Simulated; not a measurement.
# Monolayer HoBrO: surface electronic structure, part 2 of 3

Aim: the bands that angle-resolved photoemission would see on monolayer HoBrO, and the vacuum level. Spin–orbit coupling is left out of the bands unless a step names it.

DFT, LDA+U, plane-wave PAW, default files, scalar-relativistic (the session's first sound run).

So far, gap on the k-mesh (eV): step 3 (relaxation) 2.93.

In doubt: a part-filled 4f shell, where there is one, can sit in one of many states, so energies may not be the lowest and differences between runs may mislead; derivatives with an open 4f shell can jump between states, which bears on forces and vibrations.

### 4. Bands by layer (continued)

Simulated valence spectra by photon energy, shown to 13 eV, since a deeper line would dwarf them at some energies; the 100 % can be that line's tail at the edge; this run's widths, added to any smearing of the DOS itself: Gaussian 0.35 eV, Lorentzian 0.1 eV plus 0.08 an eV of depth. The intensity by binding energy, zero at the valence-band maximum; values in % of the maximum within 13 eV:

```
binding energy (eV)  21.2 eV  60 eV  150 eV  1486.7 eV  8047.8 eV
                 -1     1.41   1.36   0.763      0.908       2.60
                  0     15.8   6.39    2.39       4.52       19.6
                  1     88.1   47.5    12.2       20.3       92.3
                  2     41.6   31.9    10.5       12.9       42.5
                  3     59.0   83.3    45.0       44.3       63.3
                  4     27.0   50.2    31.3       30.0       33.7
                  5     4.60   20.6    22.0       22.0       18.3
                  6     5.08   68.6    86.5       86.5       60.1
                  7     2.14   27.3    34.1       34.2       25.7
                  8    0.630   5.04    5.83       6.00       7.47
                  9    0.363   2.38    2.47       2.70       6.24
                 10    0.248   1.63    1.46       1.79       7.46
                 11    0.183   1.49    1.09       1.64       11.5
                 12        -   2.08    1.18       2.48       26.4
```

Maxima picked by a test of local sharpness, so broad peaks and shoulders can be missing; peaks within 0.45 eV of a curve's cut are left out. Valence peaks, by row:

```
photon energy (eV)  binding energy (eV)  height (% of the maximum within 13 eV)  main shell  its share (%)
              21.2                5.714                                   5.535       Ho 4f             59
              21.2                2.864                                   59.73        O 2p          48.82
              21.2                1.264                                     100       Br 4p          66.16
                60                21.86                                   18.04       Ho 5p          90.16
                60                15.76                                   9.959        O 2s          81.55
                60                13.31                                   6.401       Br 4s          64.86
                60                6.414                                   78.79       Ho 4f          97.32
                60                5.764                                   71.51       Ho 4f          96.34
                60                3.364                                     100       Ho 4f          50.15
                60                1.314                                   61.95        O 2p          77.73
               150                15.76                                   4.279        O 2s          84.87
               150                6.414                                     100       Ho 4f          99.65
               150                5.764                                   89.94       Ho 4f          99.55
               150                3.414                                   72.98       Ho 4f          90.77
               150                1.314                                   15.46        O 2p          42.23
              1487                21.86                                   18.31       Ho 5p          96.44
              1487                15.76                                   5.476        O 2s          65.06
              1487                13.26                                   8.687       Br 4s          81.16
              1487                6.414                                     100       Ho 4f           99.6
              1487                5.764                                   89.91       Ho 4f          99.54
              1487                3.414                                   71.12       Ho 4f          93.11
              1487                1.264                                   22.81       Br 4p          70.04
              8048                21.86                                   292.3       Ho 5p          98.93
              8048                15.71                                   33.26        O 2s          40.52
              8048                13.26                                   115.3       Br 4s          91.58
              8048                6.414                                   69.11       Ho 4f          94.67
              8048                5.764                                   62.39       Ho 4f          94.23
              8048                3.314                                   70.47       Ho 4f          58.62
              8048                1.264                                     100       Br 4p          86.93
```

The planar mean, electrostatic potential oscillates, so the rows of the table below give means over windows of 1 Å about each position, cut where the curve ends. Its maxima inside the range that stand out by 2 % of the span (Å: eV): 8.4: -0.342, 10.8: 2.72, 13.3: -0.342. Its minima: 7.6: -7.71, 9.7: -12.7, 12.0: -12.7, 14.0: -7.71.

From the valence-band maximum. The planar mean, electrostatic potential by z; means over each step:

z (Å), planar mean, electrostatic potential (eV) and a bar from the least value:
```
        0        7.2 ##############################
        1        7.2 ##############################
        2        7.2 ##############################
        3        7.2 ##############################
        4        7.2 ##############################
        5        7.2 ##############################
        6        6.8 #############################
        7       -1.0 ################
        8       -4.3 ###########
        9       -6.8 #######
       10       -8.5 ####
       11       -0.2 ##################
       12      -10.9 
       13       -3.4 ############
       14       -6.0 ########
       15        3.3 ########################
       16        7.1 ##############################
       17        7.2 ##############################
       18        7.2 ##############################
       19        7.2 ##############################
       20        7.2 ##############################
       21        7.2 ##############################
```

The intensity has structure finer than the step of the table below, so its rows give means over 1 eV, whole bins alone (the curve runs from -24.7 to 1.46 eV). Peaks (eV: height): Br K-beta valence -1.2: 100.0; Br K-beta valence, E along x -1.1: 97.4; Br K-beta valence, E along y -1.1: 97.4; Br K-beta valence, E along z -1.4: 106; Br L3-N1 -13.2: 99.9.

Shapes are the site's partial DOS without matrix elements, which overweights lines from ligand s bands. The intensity by emission energy less the core level's binding energy, zero at the valence-band maximum; means over each step; 7 of 9 lines; values in % of the unpolarised maximum:

```
emission energy less the core level's binding energy (eV)  Br K-beta valence  Br K-beta valence, E along x  Br K-beta valence, E along y  Br K-beta valence, E along z  Br L3-N1    O K  O K, E along x
                                                      -24              0.649                         0.624                         0.624                         0.698      1.30  0.429           0.454
                                                      -23              0.777                         0.743                         0.743                         0.844      1.68  0.931           0.987
                                                      -22              0.880                         0.843                         0.843                         0.954      2.11   1.48            1.56
                                                      -21              0.915                         0.883                         0.883                         0.979      2.52   1.41            1.48
                                                      -20              0.906                         0.883                         0.883                         0.953      3.04  0.771           0.802
                                                      -19              0.913                         0.895                         0.895                         0.948      3.98  0.372           0.387
                                                      -18              0.963                         0.947                         0.947                         0.995      5.70  0.242           0.251
                                                      -17               1.06                          1.04                          1.04                          1.09      9.00  0.205           0.214
                                                      -16               1.19                          1.17                          1.17                          1.22      16.1  0.208           0.221
                                                      -15               1.36                          1.35                          1.35                          1.39      34.1  0.206           0.214
                                                      -14               1.58                          1.57                          1.57                          1.61      75.2  0.223           0.222
                                                      -13               1.85                          1.84                          1.84                          1.88      91.8  0.252           0.251
                                                      -12               2.19                          2.17                          2.17                          2.23      49.5  0.277           0.282
                                                      -11               2.66                          2.63                          2.63                          2.71      21.7  0.337           0.344
                                                      -10               3.32                          3.29                          3.29                          3.39      11.2  0.439           0.449
                                                       -9               4.30                          4.25                          4.25                          4.39      6.82  0.615           0.630
                                                       -8               5.79                          5.72                          5.72                          5.94      4.64  0.994            1.02
                                                       -7               8.25                          8.14                          8.14                          8.48      3.54   2.36            2.44
                                                       -6               12.6                          12.4                          12.4                          13.0      3.00   4.74            4.91
                                                       -5               21.1                          20.7                          20.7                          21.8      3.02   13.7            14.3
                                                       -4               37.0                          36.4                          36.4                          38.2      3.95   59.6            62.3
                                                       -3               61.9                          61.0                          61.0                          63.9      4.57   94.4            94.4
                                                       -2               88.8                          85.7                          85.7                          95.0      4.23   71.4            75.7
                                                       -1               96.3                          95.1                          95.1                          98.7      3.21   67.3            61.1
                                                        0               67.9                          71.2                          71.2                          61.5      1.62   15.0            11.0
```

Sums over each group's atoms; left-over states aren't shared out by site. Site centres, by row:

```
       group  element  shell  occupied states  centre of occupied part (eV)  centre up to the window's top (eV)
     layer 1       Br     4s            1.716                        -12.89                              -12.83
     layer 1       Br     4p            5.229                        -1.627                              -1.554
     layer 2       Ho     6s           0.3698                        -9.634                              -7.715
     layer 2       Ho     5p             5.57                        -21.77                              -21.77
     layer 2       Ho     6p           0.3972                        -11.54                              -11.38
     layer 2       Ho     5d            2.054                        -6.537                              -3.744
     layer 2       Ho     4f            10.05                        -5.265                              -2.921
     layer 3        O     2s            1.614                        -16.16                              -15.82
     layer 3        O     2p            4.897                        -2.909                              -2.632
 inner group        O     2s            1.614                        -16.16                              -15.82
 inner group        O     2p            4.897                        -2.909                              -2.632
 inner group       Ho     6s           0.3698                        -9.634                              -7.715
 inner group       Ho     5p             5.57                        -21.77                              -21.77
 inner group       Ho     6p           0.3972                        -11.54                              -11.38
 inner group       Ho     5d            2.054                        -6.537                              -3.744
 inner group       Ho     4f            10.05                        -5.265                              -2.921
other layers       Br     4s            1.716                        -12.89                              -12.83
other layers       Br     4p            5.229                        -1.627                              -1.554
```

The spectra weight each projected shell by its atomic cross section (Dirac–Hartree–Slater) and angular factor, for unpolarised light with the analyser at 54.7° from the beam. Broadening, on top of any smearing of the DOS itself: a Gaussian of 0.35 eV and a Lorentzian of 0.1 eV plus 0.08 times the binding energy (full widths), Fermi edge at 77 K. Each atom is damped by exp[−depth/(λ cos θ)], θ = 45° from the normal, λ from the universal curve. Curves are cut 10 eV under the photon energy, above any shell that the free atom's threshold puts out of reach, or at the lower edge of the window: 11.2 eV at 21.2 eV, 24.8 eV at 60 eV, 24.8 eV at 150 eV, 24.8 eV at 1486.7 eV and 24.8 eV at 8047.8 eV. Dipole terms alone, which is rough above 3 keV; no background, satellites or final-state effects.

Share of each shell in the spectrum's area (%), by photon energy:

```
shell  21.2 eV  60 eV  150 eV  1486.7 eV  8047.8 eV
Br 4s      0.0    1.8     1.4        3.7       12.5
Br 4p     50.3    3.4     2.3        8.0        9.7
Ho 5p      0.0   13.2     2.4       17.3       63.3
Ho 5d      9.5    2.2     0.1        1.8        1.9
Ho 4f      3.7   42.1    83.8       66.1        9.7
 O 2s      0.0    4.8     3.3        2.5        2.2
 O 2p     36.4   32.5     6.7        0.5        0.1
```

Regions along c: top from 12.5 to 18.1 Å, middle from 9.2 to 12.4 Å. The top region's edge passes close to a layer, so the weights are only a guide.

The largest force component on a free atom is 0.091 eV/Å. The relaxation held a dispersion term that this run leaves out, so the two needn't agree; the term doesn't enter the levels.

Cost of the run (SCF, states at listed k-points, fields at the nuclei and DOS, LDA+U, spin-polarised, HoBrO, 6 atoms, k-mesh 12×12×1, cutoff 420 eV): 5.4 min of wall time on 4 threads of Intel Xeon Platinum 8259CL at 2.50GHz (Skylake/Cascade Lake), shared host.

(Continued in part 3 of 3.)

[Logs are printed without paths, hosts, clocks, repeated set-up lines and the standing remarks that a program may print on its own settings, such as how far it seeks lower states.]

[Hosts, paths, dates, database ids (printed as entryN), source tags and the programs' standing remarks are cut or masked in the printed files.]

[Maps of the electrostatic potential energy from the program leave out the sawtooth potential of an applied field or a dipole correction, so their vacuum need not be flat; work functions include it.]
